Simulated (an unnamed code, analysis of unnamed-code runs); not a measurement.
# V_K centre in CaF2: hyperfine coupling against experiment

Aim: the hyperfine coupling of the V_K centre in CaF2, to be set beside the measurement. Set-up: HSE06 on PBE structures, 96-site cell, PBE lattice, 420 eV, k: 2x2x2 shifted 0.5 0.5 0.5 then the zone centre alone. The model is a cell of 96 host atoms. The isotropic coupling follows from the spin density at the nucleus, the nuclear g-factor and the total spin. Exact exchange opens the gap, stiffens bonds and lessens the self-interaction error, at many times the cost.

What was measured. 19F of the F2- molecule, contact part, printed as 267 G: 748.3 MHz, by EPR (spin resonance) (quoted in “Geometry and charge distribution of H centres in the fluorite structure”, 1981, S Parker, K S Song, C R A Catlow and A M Stoneham, quoting earlier work (1974)). The runs below try to reproduce this.

Program: the unnamed code. Level of theory: plane-wave PAW DFT, PBE; relaxation of all atoms of a defect supercell. Results are calculated unless marked as measured.

In doubt: the hybrid run may have settled on a false gap or state (step 3), so the values of those runs are not to be relied on.

### Step 1. The starting structure

The cell holds 96 atoms: 32 Ca and 64 F. Its edges and angles: a = 11.021 Å, b = 11.021 Å, c = 11.021 Å, α = 90.0°, β = 90.0°, γ = 90.0°. It derives from CaF2 (space group Fm-3m). Nearest the centre at fractional (0.250, 0.375, 0.375): F12 at 0.99 Å, F6 at 0.99 Å, Ca16 at 1.95 Å, Ca27 at 1.95 Å, F9 at 3.08 Å, F10 at 3.08 Å, F8 at 3.08 Å, F7 at 3.08 Å. The cell carries charge +1.

The host's primitive cell comes from a first run (plane-wave PAW DFT, PBE; relaxation of the host's cell and atoms): vectors of 3.896, 3.896 and 3.896 Å. That is 13.94 Å³ an atom, 2.7 % over the diffraction cell's volume. The supercell is built on it.

### Step 2. Relaxation, charge +1

Every later number rests on the structure around the defect, so the atoms are relaxed at the host's lattice first.

relax/input.yaml

```yaml
relax:
  f_tol: 0.02
  max_steps: 80
  escape_saddle: false
crystal:
  lattice:
    - [11.02087043, 0.0, 0.0]
    - [0.0, 11.02087043, 0.0]
    - [0.0, 0.0, 11.02087043]
  atoms:
    - { symbol: Ca, position: [0.0, 0.0, 0.0] }
    - { symbol: Ca, position: [0.0, 0.25, 0.25] }
    - { symbol: Ca, position: [0.25, 0.0, 0.25] }
    - { symbol: Ca, position: [0.25, 0.25, 0.0] }
    - { symbol: F, position: [0.125, 0.125, 0.125] }
    - { symbol: F, position: [0.160432773, 0.375, 0.375] }
    - { symbol: F, position: [0.375, 0.125, 0.375] }
    - { symbol: F, position: [0.375, 0.375, 0.125] }
    - { symbol: F, position: [0.125, 0.125, 0.375] }
    - { symbol: F, position: [0.125, 0.375, 0.125] }
    - { symbol: F, position: [0.375, 0.125, 0.125] }
    - { symbol: F, position: [0.339567227, 0.375, 0.375] }
[... 1 atom line left out ...]
    - { symbol: Ca, position: [0.0, 0.25, 0.75] }
[... 1 atom line left out ...]
    - { symbol: Ca, position: [0.25, 0.25, 0.5] }
    - { symbol: F, position: [0.125, 0.125, 0.625] }
[... 2 atom lines left out ...]
    - { symbol: F, position: [0.375, 0.375, 0.625] }
[... 1 atom line left out ...]
    - { symbol: F, position: [0.125, 0.375, 0.625] }
    - { symbol: F, position: [0.375, 0.125, 0.625] }
[... 1 atom line left out ...]
    - { symbol: Ca, position: [0.0, 0.5, 0.0] }
    - { symbol: Ca, position: [0.0, 0.75, 0.25] }
    - { symbol: Ca, position: [0.25, 0.5, 0.25] }
[... 1 atom line left out ...]
    - { symbol: F, position: [0.125, 0.625, 0.125] }
[... 1 atom line left out ...]
    - { symbol: F, position: [0.375, 0.625, 0.375] }
[... 1 atom line left out ...]
    - { symbol: F, position: [0.125, 0.625, 0.375] }
[... 1 atom line left out ...]
    - { symbol: F, position: [0.375, 0.625, 0.125] }
[... 1 atom line left out ...]
    - { symbol: Ca, position: [0.0, 0.5, 0.5] }
[... 1 atom line left out ...]
    - { symbol: Ca, position: [0.25, 0.5, 0.75] }
    - { symbol: Ca, position: [0.25, 0.75, 0.5] }
    - { symbol: F, position: [0.125, 0.625, 0.625] }
[... 5 atom lines left out ...]
    - { symbol: F, position: [0.375, 0.625, 0.625] }
[... 2 atom lines left out ...]
    - { symbol: Ca, position: [0.5, 0.25, 0.25] }
[... 3 atom lines left out ...]
    - { symbol: F, position: [0.625, 0.375, 0.375] }
    - { symbol: F, position: [0.875, 0.125, 0.375] }
    - { symbol: F, position: [0.875, 0.375, 0.125] }
    - { symbol: F, position: [0.625, 0.125, 0.375] }
    - { symbol: F, position: [0.625, 0.375, 0.125] }
[... 1 atom line left out ...]
    - { symbol: F, position: [0.875, 0.375, 0.375] }
    - { symbol: Ca, position: [0.5, 0.0, 0.5] }
    - { symbol: Ca, position: [0.5, 0.25, 0.75] }
[... 5 atom lines left out ...]
    - { symbol: F, position: [0.875, 0.375, 0.625] }
[... 1 atom line left out ...]
    - { symbol: F, position: [0.625, 0.375, 0.625] }
[... 2 atom lines left out ...]
    - { symbol: Ca, position: [0.5, 0.5, 0.0] }
    - { symbol: Ca, position: [0.5, 0.75, 0.25] }
[... 4 atom lines left out ...]
    - { symbol: F, position: [0.875, 0.625, 0.375] }
[... 1 atom line left out ...]
    - { symbol: F, position: [0.625, 0.625, 0.375] }
[... 3 atom lines left out ...]
    - { symbol: Ca, position: [0.5, 0.5, 0.5] }
[... 10 atom lines left out ...]
    - { symbol: F, position: [0.875, 0.875, 0.875] }
total_charge: 1
basis:
  ecutwfc: 420
  xc_grid: 2
hamiltonian:
  xc: pbe
kpoints:
  mp_grid: { grid: [2, 2, 2], shift: [0.5, 0.5, 0.5] }
magnetization:
  spin_polarized: true
  initial_magnetization: 1
  spin_locking: { lock_magnetization: hard }
scf:
  occupations: { method: fermi_dirac, width: 0.01 }
  max_iter: 120
output:
  forces: true
checkpoint:
  write: "../relax.run"
  compress: false
  write_wavefunctions: true
  write_every: 100000
```

On the command line:

```
$ dft run input.yaml --threads 32 --pin off --max-ram 131891MiB --backend cuda --events-out ev --progress --plain --runs-dir out
```

Numbers of over 12 decimals in the logs are rounded to 6 here.

What it wrote:

```text
[... repeated set-up lines and file paths are left out, and long positions are rounded to six places ...]
Engine: dft, aarch64-unknown-linux-gnu
Pseudopotentials: kind: paw
Pseudopotential: Ca, paw, valence charge 10, recommended cutoff 420 eV (normal), Ca.paw
Pseudopotential: F, paw, valence charge 7, recommended cutoff 420 eV (normal), F.paw
Functional definition: PBE
  parameter kappa = 0.804
  parameter beta = 0.066725
  exchange = pbe_x(kappa = kappa, mu = beta*pi^2/3)
  correlation = pbe_c(beta = beta)
[...]
Crystal: 96 atoms, lattice volume = 1338.590 Å³
Basis set: ecut = 420 eV, 26145 PW (Γ), exchange–correlation on 150×150×150 points (8 copies of the dense FFT grid, shifted against one another)
Bands: 480, of which v1, the nominal top of the filled ones, is band 384 counted from 1 (383 counted from 0)
Symmetry: 8 space group operations
Space group: Cmmm (ITA 65), of the structure as read, at distance tolerance 1.1e-4 Å
Magnetic group: BNS 65.481 (UNI 579), of the structure as read, at distance tolerance 1.1e-4 Å
k-points: 2 of 8
Non-local potential: Ca, projectors of the file, l = 0: 3, l = 1: 2, l = 2: 2
Non-local potential: F, projectors of the file, l = 0: 2, l = 1: 2, l = 2: 1
PAW form: soft (Blöchl's): semilocal exchange-correlation on the pseudo side does not see the compensation charge
PAW one-centre angular grid: Ca, 110 points (default); XC on 64 Gauss nodes
PAW one-centre angular grid: F, 110 points (default); XC on 64 Gauss nodes
Initial density: superposition of atomic densities (chi_scale 0.1, normalization cell, long waves kept (reshape's long-wave potential 0.07 eV rms))
Starting moments: Σ|m| = 1 μB on 96 of 96 sites
Initial wavefunctions: pseudopotential atomic-orbital guess
[...]
Functional: x = pbe(κ = 0.804, μ = 0.219515), c = pbe(β = 0.066725)
SCF iter   1: F=—  HF=-110173.190363 eV  |Δ(HF+E_count)|=         —  Δρ=7.97e-2 (↑7.71e-2 ↓7.97e-2)  dr2=3.27e2  dr2_m=7.70e-1  M=1.000 μB ∫|m|=1.103 μB  Hψ=10410
preconditioner: auto → Resta (q_TF=auto, 2.486 Å⁻¹)  ε∞=4.1  [insulator: Δε(μ)=0.848 eV  Ē_g=15.377 eV  σ=0.010 eV  W_gap=1.00  n_scr=364 (ndim 8)  ℏωp=26.9 eV  f_vac=0.000  D(μ)=0.00/eV (n_scr^D=0)  ε∞_Penn≈4.1]
spin=Collinear: Resta preconditioning applied to the charge; magnetization (m = ρ↑ − ρ↓) channel mixes plain (no charge-response kernel on spin).
SCF iter   2: F=—  HF=-110098.249936 eV  |Δ(HF+E_count)|=    7.49e1  Δρ=2.81e-2 (↑2.65e-2 ↓2.81e-2)  dr2=5.87e1  dr2_m=3.56e-1  M=1.000 μB ∫|m|=1.061 μB  Hψ=3837
[...]
SCF iter  19: F=-110075.802742 eV  HF=-110075.802742 eV  |Δ(HF+E_count)|=   1.94e-8  Δρ=1.55e-6 (↑4.16e-7 ↓1.55e-6)  dr2=4.17e-8  dr2_m=7.17e-9  M=1.000 μB ∫|m|=1.074 μB  Hψ=2318
SCF 1 converged in 19 iterations: F = -110075.802742 eV  dr2 = 4.17e-8
  greatest PAW one-centre occupation: 0.995 electrons in one spin orbital (limit 2), on the Ca atom at site 26 (counted from 0), in its partial waves of l = 0
relax step   1: F+E_penalty+E_count = -110075.80274236 eV  Δ(F+E_penalty+E_count) = +0.000e0 eV  max|allowed force component| = 3.271e0 eV/Å  Δτ_max = 0.0000 Å  (19 SCF iters, dr2 threshold 1.00e-5 eV, accepted)
[... the SCF cycles and remarks between the steps are left out from here to the last step ...]
relax step   2: F+E_penalty+E_count = -110076.50211809 eV  Δ(F+E_penalty+E_count) = -6.994e-1 eV  max|allowed force component| = 9.956e-1 eV/Å  Δτ_max = 0.1252 Å  (14 SCF iters, dr2 threshold 1.00e-4 eV, accepted)
relax step   3: F+E_penalty+E_count = -110076.86656292 eV  Δ(F+E_penalty+E_count) = -3.644e-1 eV  max|allowed force component| = 3.247e-1 eV/Å  Δτ_max = 0.2000 Å  (11 SCF iters, dr2 threshold 6.19e-5 eV, accepted)
relax step   4: F+E_penalty+E_count = -110076.90849791 eV  Δ(F+E_penalty+E_count) = -4.193e-2 eV  max|allowed force component| = 5.885e-3 eV/Å  Δτ_max = 0.0640 Å  (8 SCF iters, dr2 threshold 9.77e-6 eV, accepted)
[...]
iter 1 solved again at ethr=9.17e-10 eV; its pass at ethr=3.10e-3 eV (dr2=7.03e-6 eV) is discarded
SCF iter   1: F=—  HF=-110076.908497 eV  |Δ(HF+E_count)|=         —  Δρ=1.65e-5 (↑1.12e-5 ↓1.65e-5)  dr2=7.03e-6  dr2_m=7.69e-7  M=1.000 μB ∫|m|=1.074 μB  Hψ=5324
[...]
SCF iter   2: F=—  HF=-110076.908498 eV  |Δ(HF+E_count)|=   1.03e-6  Δρ=1.05e-5 (↑8.75e-6 ↓1.05e-5)  dr2=3.35e-6  dr2_m=3.22e-7  M=1.000 μB ∫|m|=1.074 μB  Hψ=1552
SCF iter   3: F=—  HF=-110076.908500 eV  |Δ(HF+E_count)|=   1.77e-6  Δρ=1.01e-5 (↑4.92e-6 ↓1.01e-5)  dr2=3.21e-6  dr2_m=2.23e-7  M=1.000 μB ∫|m|=1.074 μB  Hψ=2292
SCF iter   4: F=—  HF=-110076.908500 eV  |Δ(HF+E_count)|=   6.40e-7  Δρ=4.49e-6 (↑2.03e-6 ↓4.49e-6)  dr2=5.98e-7  dr2_m=3.11e-8  M=1.000 μB ∫|m|=1.074 μB  Hψ=2318
SCF iter   5: F=-110076.908500 eV  HF=-110076.908500 eV  |Δ(HF+E_count)|=   4.67e-8  Δρ=8.68e-7 (↑7.35e-7 ↓8.68e-7)  dr2=2.20e-8  dr2_m=1.81e-9  M=1.000 μB ∫|m|=1.074 μB  Hψ=5179
SCF 5 converged in 5 iterations: F = -110076.908500 eV  dr2 = 2.20e-8
relax step   5: F+E_penalty+E_count = -110076.90850023 eV  Δ(F+E_penalty+E_count) = -2.323e-6 eV  max|allowed force component| = 6.377e-3 eV/Å  Δτ_max = 0.0000 Å  (5 SCF iters, accepted)
[...]
NSCF: frozen V_eff on 2 k-points
the band table was solved once a step of the walk had ended and its energy, with any forces and stress, was formed, with the checks that follow a solve (9320 applications of the Hamiltonian). They found nothing against the state; [...]
SCF converged after 5 iterations
Magnetization: 1.0000 μB (384.0000 up, 383.0000 down)
Absolute magnetization: 1.0742 μB (∫|ρ↑−ρ↓|, with the PAW one-centre terms)
Spin contamination: 0.0001 ħ² per cell (⟨S²⟩ above its minimum at these occupations)
Per-site moments (μB) at R_I (Å): [(-0.000356537, 0.984077), (-0.000357578, 0.983747), (-0.000354527, 0.984035), [... 6 left out ...]
Free energy (F): -110076.908500 eV
Harris-Foulkes:  -110076.908500 eV  (|F-HF|=2.24e-8)
Internal energy: -110076.888983 eV  (E = F + TS)
E sigma→0 (E₀):  -110076.898742 eV
Entropy (-TS):   -0.019517 eV (-0.203 meV/atom)
Fermi energy:    2.941791 (↑ 6.772377, ↓ 2.941791) eV
--- Per-component energies (eV) ---
  E_band       = -6191.235857
  E_kinetic    = 22161.088900
  E_local      = -57904.636958  (includes V_loc(G=0)·N_el)
  E_nonlocal   = 6719.095845
  E_hartree    = 20607.899187
  E_xc         = -9551.700746
  E_vxc        = -12091.372947  (∫ρ·V_xc dr)
  E_paw        = -40299.706100  (= ΣΔE_a)
  E_vpaw       = -6291.339539  (= ΣTr[D̂ρ^β])
  E_aug_tail   = 0.130610  (compensation charges beyond the density's cutoff)
  E_ewald      = -51809.059722
  E_smearing   = -0.019517  (= −TS)
  E_closure    = -0.000000  (closes the sum)
  E_deformation_potential = 14.677890  (in the stress; not in F)
  Σ components = -110076.908500   (vs F -110076.908500, Δ=0.00e0)
--- Forces (eV/Å), atoms counted from 1 ---
  atom   1  Ca     0.00121477     0.00026446     0.00026446
  atom   2  Ca    -0.00237175     0.00180470     0.00180470
  [... 3 atoms left out ...]
  atom   6  F     -0.00637679     0.00000000    -0.00000000
  [... 90 more lines of this table ...]
  max |Σ_I F_I| component: 2.28e-18 eV/Å
--- Band table (eV) ---
  k-point 0 ↑: bands = ["-33.0653", "-33.0558", "-33.0558", "-33.0557", "-33.0491", "-33.0490", "-33.0490", "-33.0450", "-33.0424", [... rest cut ...]
  k-point 1 ↑: bands = ["-33.0653", "-33.0560", "-33.0558", "-33.0555", "-33.0492", "-33.0490", "-33.0488", "-33.0450", "-33.0427", [... rest cut ...]
--- Relaxed structure (5 steps of the walk, 5 accepted, 0 SCFs on fresh bases) ---
  F+E_penalty+E_count = -110076.90850023 eV   max|allowed force component| = 6.377e-3 eV/Å
  atoms:
    - { symbol: Ca, position: [7.286669970977492e-6, -1.437576540590845e-5, -1.4375765405908293e-5] }
    - { symbol: Ca, position: [8.139445476397256e-5, 0.249979, 0.249979] }
    [... 3 atoms left out ...]
    - { symbol: F, position: [0.125120, 0.375000, 0.375000] }
  [... 90 more lines of this table ...]
```

Wall time 6.8 s (1 × NVIDIA GB200 with 32 threads of Arm Neoverse V2, shared host); peak memory 3.2 GiB; 27 s of CPU time.

Step by step:

```
step  energy less that of the first step (eV)  largest force component (eV/Å)
   1                                   0.0000                          3.2709
   2                                  -0.6994                          0.9956
   3                                  -1.0638                          0.3247
   4                                  -1.1058                          0.0059
   5                                  -1.1058                          0.0064
```

Forces are held to the 8 operations that the run works with; a distortion that breaks them can't arise in this run.

The atoms that moved most (Å):

```csv
atom,dx,dy,dz,length
F12,0.389,0.000,0.000,0.389
F6,-0.389,0.000,0.000,0.389
```

Neighbours of the ideal centre at the end:

```
atom  distance (Å)
  F6         1.376
 F12         1.376
Ca16         1.948
Ca27         1.948
  F9         3.080
 F10         3.080
  F8         3.080
  F7         3.080
 F22         3.080
 F31         3.080
 F20         3.080
 F33         3.080
```

Among the bonds that opened: F12–F6 1.97 to 2.75 Å.

Numbers from this step:

```
free energy                           : -110076.9085 eV
smearing term TS                      : 0.01952 eV
total moment                          : 1.000 μB
integral of the absolute spin density : 1.074 μB
spin contamination                    : 1.07e-4
```

The relaxation ends 12 meV an atom lower, with a largest force component of 0.0064 eV/Å.

### Step 3. Contact spin densities

The relaxed structure is kept, and the final numbers are taken at the final level and k-points.

This step: plane-wave PAW DFT, HSE06; single point of a defect supercell on the structure relaxed with PBE.

point/input.yaml

```yaml
crystal:
  lattice:
    - [11.02087043, 0.0, 0.0]
    - [0.0, 11.02087043, 0.0]
    - [0.0, 0.0, 11.02087043]
  atoms:
    - { symbol: Ca, position: [7.287e-06, -1.4376e-05, -1.4376e-05] }
    - { symbol: Ca, position: [8.1394e-05, 0.249979327, 0.249979327] }
[... 3 atom lines left out ...]
    - { symbol: F, position: [0.125120098, 0.375, 0.375] }
    - { symbol: F, position: [0.374955721, 0.125034062, 0.374998861] }
    - { symbol: F, position: [0.374955721, 0.374998861, 0.125034062] }
    - { symbol: F, position: [0.125044279, 0.125034062, 0.374998861] }
    - { symbol: F, position: [0.125044279, 0.374998861, 0.125034062] }
[... 1 atom line left out ...]
    - { symbol: F, position: [0.374879902, 0.375, 0.375] }
[... 3 atom lines left out ...]
    - { symbol: Ca, position: [0.25, 0.250010892, 0.499989108] }
[... 3 atom lines left out ...]
    - { symbol: F, position: [0.374955721, 0.375001139, 0.624965938] }
[... 1 atom line left out ...]
    - { symbol: F, position: [0.125044279, 0.375001139, 0.624965938] }
[... 4 atom lines left out ...]
    - { symbol: Ca, position: [0.25, 0.499989108, 0.250010892] }
[... 3 atom lines left out ...]
    - { symbol: F, position: [0.374955721, 0.624965938, 0.375001139] }
[... 1 atom line left out ...]
    - { symbol: F, position: [0.125044279, 0.624965938, 0.375001139] }
[... 62 atom lines left out ...]
    - { symbol: F, position: [0.875001894, 0.875, 0.875] }
total_charge: 1
basis:
  ecutwfc: 420
  xc_grid: 2
hamiltonian:
  xc: hse06
kpoints:
  mp_grid: { grid: [1, 1, 1] }
magnetization:
  spin_polarized: true
  initial_magnetization: 1
  spin_locking: { lock_magnetization: hard }
scf:
  occupations: { method: fermi_dirac, width: 0.01 }
  max_iter: 120
output:
  forces: true
  efg: {}
  eigenvalues: true
checkpoint:
  read: "../relax.run"
```

What it wrote:

```text
[...]
Warning: checkpoint.read: hamiltonian.xc differs: saved pbe, current hse06; the SCF iterates under this deck's functional from the saved state
exact exchange: scf.exx.singularity resolves to wigner_seitz, which cuts the screened interaction at the faces of the exchange supercell's Wigner-Seitz cell, so that each pair interacts once, at the shortest of its separations (the periodic images that this [...]
[...]
Crystal: 96 atoms, lattice volume = 1338.590 Å³
Basis set: ecut = 420 eV, 26145 PW (Γ), exchange–correlation on 150×150×150 points (8 copies of the dense FFT grid, shifted against one another)
Bands: 480, of which v1, the nominal top of the filled ones, is band 384 counted from 1 (383 counted from 0)
Symmetry: 8 space group operations
[...]
k-points: 1
[...]
Starting moments: Σ|m| = 1 μB on 96 of 96 sites; this step starts from the density that it was given
[...]
Magnetization: 1.0000 μB (384.0000 up, 383.0000 down)
Absolute magnetization: 1.2338 μB (∫|ρ↑−ρ↓|, with the PAW one-centre terms)
[...]
Per-site moments (μB) at R_I (Å): [(-0.001042, 0.984077), (-0.00104582, 0.983747), (-0.000415098, 0.984035), [... 6 left out ...]
Free energy (F): -110093.145578 eV
Frozen-core exchange: fock
[...]
Internal energy: -110093.145549 eV  (E = F + TS)
E sigma→0 (E₀):  -110093.145564 eV
Entropy (-TS):   -0.000030 eV (-0.000 meV/atom)
Fermi energy:    1.561094 (↑ 6.055624, ↓ 1.561063) eV
[...]
--- Forces (eV/Å), atoms counted from 1 ---
  atom   1  Ca     0.00255469     0.00038695     0.00038695
  atom   2  Ca    -0.00041096     0.00140074     0.00140074
  [... 3 atoms left out ...]
  atom   6  F      0.00321495     0.00000000     0.00000000
  [... 90 more lines of this table ...]
  max |Σ_I F_I| component: 3.47e-18 eV/Å
--- PAW observables at the nuclei: V_zz in 10²¹ V/m², potentials from the cell's mean, atoms counted from 1 ---
  [...]
--- Band table (eV) ---
[...]
```

Run time: 33 s. Hardware: 1 × NVIDIA GB200 with 32 threads; peak memory 2.7 GiB; 2.1 min of CPU time.

Read from the output:

* free energy: -110093.1456 eV
* total moment: 1.000 μB
* integral of the absolute spin density: 1.234 μB
* spin contamination: 7.20e-4

The atoms' spheres hold 1.07 of the 1 μB, none over 0.02 μB.

Contact couplings A = (2/3) μ0 ge μB gN μN ρs / (2S h), for each element's most abundant magnetic isotope:

| atom | isotope | distance from the centre (Å) | contact spin density (e/Å³) | A (MHz) |
| --- | --- | --- | --- | --- |
| F54 | 19F | 4.13 | 0.0136 | 8.5 |
| F60 | 19F | 4.13 | 0.0136 | 8.5 |
| F55 | 19F | 4.97 | 0.0135 | 8.4 |
| F56 | 19F | 4.97 | 0.0135 | 8.4 |
| F57 | 19F | 4.97 | 0.0135 | 8.4 |
| F58 | 19F | 4.97 | 0.0135 | 8.4 |
| F68 | 19F | 4.97 | 0.0135 | 8.4 |
| F70 | 19F | 4.97 | 0.0135 | 8.4 |
| F79 | 19F | 4.97 | 0.0135 | 8.4 |
| F81 | 19F | 4.97 | 0.0135 | 8.4 |

### Step 4. What came out

| Quantity | Value |
| --- | --- |
| 19F of the F2- molecule, contact part | 8.3 MHz |
| integral of the absolute spin density | 1.23 μB |
| time of the whole chain | 40 s on 32 threads and a graphics card |

**Reading.** 19F of the F2- molecule, contact part: computed 8.3 MHz, measured 748.3 MHz; 740.0 MHz (99 %) below the measurement. The spin is not held on one site here (at most 0.02 μB on an atom), so the state computed is not the localised centre that was measured. Only the isotropic (Fermi contact) part is computed, with core polarisation; no vibrational averaging. Limits: the zone centre alone is a coarse sampling for this cell; the structure comes from another functional than the final numbers.

[Logs are printed without paths, hosts, clocks, repeated set-up lines and the standing remarks that a program may print on its own settings, such as how far it seeks lower states.]

[Hosts, paths, dates, database ids (printed as entryN), source tags and the programs' standing remarks are cut or masked in the printed files.]

[For some hosts the program warned that the k-mesh of the response run may be too coarse for force constants and the static dielectric constant; such warnings are not shown here.]
